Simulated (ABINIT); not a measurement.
# CsSnBr3 (Pm-3m): G0W0 in ABINIT against the bands in the screening, part 2 of 2

Aim: move the bands in the screening of a G0W0 run on CsSnBr3 (Pm-3m) over a wide range.

ABINIT 10.8.3; PBE and many-body steps on it, plane waves. Known limits of the many-body steps: not at the basis limit; exchange with frozen shells missing; screening runs away on this mesh; no spin-orbit coupling; coarse k mesh.

So far. Step 2 (Screening, 2×2×2 mesh, 30 bands, screening to 130.6 eV): Local fields lower ε∞ by 25 %. The value itself is an artefact of the mesh, where one narrow direct gap carries too much weight. Step 5 (56 bands): The gap on the mesh goes from 0.50 eV to 1.05 eV, a correction of +0.55 eV.

## (6) Screening, 2×2×2 mesh, 172 bands, screening to 130.6 eV

This step: RPA screening on PBE, plane waves, norm-conserving pseudopotentials.

Input file run.abi:

```
acell 3*1.0 Angstrom
rprim 
  5.839005610000 0.000000000000 0.000000000000
  0.000000000000 5.839005610000 0.000000000000
  0.000000000000 0.000000000000 5.839005610000
ntypat 3
znucl 55 50 35
natom 5
typat 1 2 3 3 3
xred 
  0.000000000000 0.000000000000 0.000000000000
  0.500000000000 0.500000000000 0.500000000000
  0.500000000000 0.000000000000 0.500000000000
  0.500000000000 0.500000000000 0.000000000000
  0.000000000000 0.500000000000 0.500000000000
pp_dirpath "pseudos"
pseudos "Cs.upf, Sn.upf, Br.upf"
ecut 32
ngkpt 2 2 2
nshiftk 1
shiftk 0 0 0
kptopt 1
chksymbreak 0
istwfk *1
occopt 1
irdwfk 1
optdriver 3
nband 172
ecuteps 4.8
inclvkb 2
awtr 1
symchi 1
indata_prefix "in"
outdata_prefix "out"
tmpdata_prefix "tmp"
```

Launch:

```
$ OMP_NUM_THREADS=1 mpirun -n 8 abinit run.abi > log
```

What it wrote:

```text
.Version 10.8.3 of ABINIT. v10.8.2 released Aug 2026.

 Symmetries : space group Pm -3 m (#221); Bravais cP (primitive cubic)
[... echo of the input left out ...]
== DATASET  1 ==================================================================
-   mpi_nproc: 8, omp_nthreads: 1 (-1 if OMP is not activated)

--- !DatasetInfo
iteration_state: {dtset: 1, }
dimensions: {natom: 5, nkpt: 4, mband: 172, nsppol: 1, nspinor: 1, nspden: 1, mpw: 11656, }
cutoff_energies: {ecut:  32.0, pawecutdg:  -1.0, }
[...]
--------------------------------------------------------------------------------
[... chi0 elements left out ...]
 For q-point:  0.000010 0.000020 0.000030
  dielectric constant = 108.3064
  dielectric constant without local fields = 137.1755

  Average fulfillment of the sum rule on Im[epsilon] for q-point    1 :     73.15  [%]
[... wings left out ...]
  q-point number  2        q = ( 0.500000, 0.000000, 0.000000) [r.l.u.]
--------------------------------------------------------------------------------
[... chi0 elements left out ...]
  Average fulfillment of the sum rule on Im[epsilon] for q-point    2 :     80.51  [%]

 [... 2 further q-points ...]
```

Run time: 53 s. Hardware: 8 MPI ranks of Intel Xeon Platinum 8488C (Sapphire Rapids), shared host; peak memory 3.3 GiB.

Numbers from this step:

| Property | Result |
| --- | --- |
| ε∞ with local fields, on this mesh, along the program's q direction | 108.3 |
| the same without local fields | 137.2 |
| plasma frequency | 17.46 eV |
| plane waves in the screening matrix | 691 |

## (7) 172 bands

This step: G0W0 on PBE, plane waves, norm-conserving pseudopotentials.

Edit run.abi of step 6 so:

```diff
@@ -26,8 +26,17 @@
 irdwfk 1
-optdriver 3
+optdriver 4
 nband 172
+gwcalctyp 0
+ecutsigx 32
+symsigma 1
+nkptgw 2
+kptgw 
+  0.5000000000 0.5000000000 0.5000000000
+  0.0000000000 0.0000000000 0.0000000000
+bdgw 
+  19 25
+  20 25
 ecuteps 4.8
-inclvkb 2
-awtr 1
-symchi 1
+irdscr 1
+ppmodel 1
 indata_prefix "in"
```

What it wrote:

```text
.Version 10.8.3 of ABINIT. v10.8.2 released Aug 2026.

 Symmetries : space group Pm -3 m (#221); Bravais cP (primitive cubic)
[... echo of the input left out ...]
== DATASET  1 ==================================================================
-   mpi_nproc: 8, omp_nthreads: 1 (-1 if OMP is not activated)

--- !DatasetInfo
iteration_state: {dtset: 1, }
dimensions: {natom: 5, nkpt: 4, mband: 172, nsppol: 1, nspinor: 1, nspden: 1, mpw: 11656, }
cutoff_energies: {ecut:  32.0, pawecutdg:  -1.0, }
[...]
Band     E0 <VxcDFT>   SigX SigC(E0)      Z dSigC/dE  Sig(E)    E-E0       E
[...]
24   6.058  -6.382  -2.748  -3.321   0.826  -0.211  -6.124   0.259   6.316
       25   6.058  -6.382  -2.748  -3.321   0.826  -0.211  -6.124   0.259   6.316

== END DATASET(S) ==============================================================
================================================================================

 -outvars: echo values of variables after computation  --------
           etotal      0.0000000000E+00
            nband         172
             nkpt           4
          spgroup         221
 [... the other variables as echoed above ...]

 Calculation completed.
```

The job ended after 37 s (8 MPI ranks; peak memory 3.2 GiB).

This step gave:

* G0W0 gap on the points computed: 0.964 eV
* starting gap on the mesh: 0.5042 eV
* k of the valence top: 0.5, 0.5, 0.5
* k of the conduction bottom: 0.5, 0.5, 0.5
* least direct G0W0 gap on the computed points: 0.964 eV

Against the run before, the gap moves by −0.089 eV.

## (8) Screening, 2×2×2 mesh, 370 bands, screening to 130.6 eV

This step: RPA screening on PBE, plane waves, norm-conserving pseudopotentials.

Edit run.abi of step 7 so:

```diff
@@ -26,17 +26,8 @@
 irdwfk 1
-optdriver 4
-nband 172
-gwcalctyp 0
-ecutsigx 32
-symsigma 1
-nkptgw 2
-kptgw 
-  0.5000000000 0.5000000000 0.5000000000
-  0.0000000000 0.0000000000 0.0000000000
-bdgw 
-  19 25
-  20 25
+optdriver 3
+nband 370
 ecuteps 4.8
-irdscr 1
-ppmodel 1
+inclvkb 2
+awtr 1
+symchi 1
 indata_prefix "in"
```

What it wrote:

```text
.Version 10.8.3 of ABINIT. v10.8.2 released Aug 2026.

 Symmetries : space group Pm -3 m (#221); Bravais cP (primitive cubic)
[... echo of the input left out ...]
== DATASET  1 ==================================================================
-   mpi_nproc: 8, omp_nthreads: 1 (-1 if OMP is not activated)

--- !DatasetInfo
iteration_state: {dtset: 1, }
dimensions: {natom: 5, nkpt: 4, mband: 370, nsppol: 1, nspinor: 1, nspden: 1, mpw: 11656, }
cutoff_energies: {ecut:  32.0, pawecutdg:  -1.0, }
[...]
--------------------------------------------------------------------------------
[... chi0 elements left out ...]
 For q-point:  0.000010 0.000020 0.000030
  dielectric constant = 109.6322
  dielectric constant without local fields = 137.1832

  Average fulfillment of the sum rule on Im[epsilon] for q-point    1 :     93.77  [%]
[... wings left out ...]
  q-point number  2        q = ( 0.500000, 0.000000, 0.000000) [r.l.u.]
--------------------------------------------------------------------------------
[... chi0 elements left out ...]
  Average fulfillment of the sum rule on Im[epsilon] for q-point    2 :     99.19  [%]

 [... 2 further q-points ...]
```

The job ended after 1.9 min (8 MPI ranks; peak memory 4.2 GiB; 15 min of CPU time).

Numbers from this step:

```
ε∞ with local fields, on this mesh, along the program's q direction : 109.6
the same without local fields                                       : 137.2
plasma frequency                                                    : 17.46 eV
plane waves in the screening matrix                                 : 691
```

## (9) 370 bands

This step: G0W0 on PBE, plane waves, norm-conserving pseudopotentials.

Edit run.abi of step 8 so:

```diff
@@ -26,8 +26,17 @@
 irdwfk 1
-optdriver 3
-nband 370
+optdriver 4
+nband 172
+gwcalctyp 0
+ecutsigx 32
+symsigma 1
+nkptgw 2
+kptgw 
+  0.5000000000 0.5000000000 0.5000000000
+  0.0000000000 0.0000000000 0.0000000000
+bdgw 
+  19 25
+  20 25
 ecuteps 4.8
-inclvkb 2
-awtr 1
-symchi 1
+irdscr 1
+ppmodel 1
 indata_prefix "in"
```

What it wrote:

```text
.Version 10.8.3 of ABINIT. v10.8.2 released Aug 2026.

 Symmetries : space group Pm -3 m (#221); Bravais cP (primitive cubic)
[... echo of the input left out ...]
== DATASET  1 ==================================================================
-   mpi_nproc: 8, omp_nthreads: 1 (-1 if OMP is not activated)

--- !DatasetInfo
iteration_state: {dtset: 1, }
dimensions: {natom: 5, nkpt: 4, mband: 172, nsppol: 1, nspinor: 1, nspden: 1, mpw: 11656, }
cutoff_energies: {ecut:  32.0, pawecutdg:  -1.0, }
[...]
Band     E0 <VxcDFT>   SigX SigC(E0)      Z dSigC/dE  Sig(E)    E-E0       E
[...]
24   6.058  -6.382  -2.748  -3.356   0.825  -0.212  -6.153   0.230   6.288
       25   6.058  -6.382  -2.748  -3.356   0.825  -0.212  -6.153   0.230   6.288

== END DATASET(S) ==============================================================
================================================================================

 -outvars: echo values of variables after computation  --------
           etotal      0.0000000000E+00
            nband         172
             nkpt           4
          spgroup         221
 [... the other variables as echoed above ...]

 Calculation completed.
```

Elapsed: 34 s, on 8 MPI ranks; peak memory 3.2 GiB.

This step gave:

```yaml
g0w0_gap_on_the_points_computed: 0.9750 eV
starting_gap_on_the_mesh: 0.5042 eV
k_of_the_valence_top: 0.5, 0.5, 0.5
k_of_the_conduction_bottom: 0.5, 0.5, 0.5
least_direct_g0w0_gap_on_the_computed_points: 0.9750 eV
```

Against the run before, the gap moves by +0.011 eV.

## (10) The runs together

Times are wall times on 8 MPI ranks of Intel Xeon Platinum 8488C (Sapphire Rapids), shared host, good to a factor of about two. A run's time includes the screening step that it read.

```tsv
run	mesh	bands	screening cutoff (eV)	DFT gap (eV)	gap on the mesh (eV)	direct (eV)	ε∞ used	time
30 bands	2×2×2	172	130.6	0.504	1.309	1.309	102.33	60 s
56 bands	2×2×2	172	130.6	0.504	1.053	1.053	104.84	60 s
172 bands	2×2×2	172	130.6	0.504	0.964	0.964	108.31	90 s
370 bands	2×2×2	172	130.6	0.504	0.975	0.975	109.63	2.5 min
```

## (11) Summary of results

```yaml
30_bands: 1.309 eV
56_bands: 1.053 eV
172_bands: 0.964 eV
370_bands: 0.975 eV
known_limits: not at the basis limit; exchange with frozen shells missing; screening runs away on this mesh; no spin-orbit coupling; coarse k mesh
```

In words: The setting moved: bands in the screening. From 30 bands to 370 bands the gap moves by −0.33 eV, for 2.4 times the time. The last step still moves it by +0.011 eV. Bands and screening cutoff are coupled, so a series along one setting does not show full convergence. Bands and cutoff are finite, so the gap is not at the basis limit. The miss can reach some tenths of an eV and take either sign; the mesh is an error of its own. In the G0W0 runs levels were corrected at 2 k points alone, so a gap called «on the mesh» is the least over those, and an edge elsewhere would be missed. The 2×2×2 mesh is coarse for this cell, which bears on the long-range parts of exchange and screening. This is the ideal cubic cell; many perovskites, halides above all, are cubic only on average, and local tilts or off-centring can widen the gap. The norm-conserving file of at least one element keeps a d shell over frozen s and p shells of the same row. Exchange with those shells is missing from the self-energy, an error of 0.3 to 0.9 eV in cases checked, whose sign depends on which edge lies on those atoms. For the PBE start: On this mesh the RPA ε∞ passes 90, more than nearly any semiconductor shows; a coarse mesh does this where one point with a narrow direct gap carries much weight. The screening is then too strong, and the G0W0 gap should not be taken as the material's. The many-body steps are scalar-relativistic: spin-orbit coupling is not in them.

[Paths, hosts, dates, memory and timing lines, banners, echoed tables and standing remarks are left out of the program output.]

[Logs are printed without paths, hosts, clocks, repeated set-up lines and the standing remarks that a program may print on its own settings, such as how far it seeks lower states.]

[Runs of the session that timed out or met a known fault of the program may be left out.]

[Hosts, paths, dates, database ids (printed as entryN), source tags and the programs' standing remarks are cut or masked in the printed files.]

[G0W0 gaps are taken among the corrected bands and points alone; a level outside them can change the order at an edge.]

[Where the unnamed code stands beside ABINIT at settings called matched, ABINIT's density can come from a denser mesh and the files from another edition; pairs whose starting gaps differed by over 0.03 eV were left out, so agreement reads better than it is.]
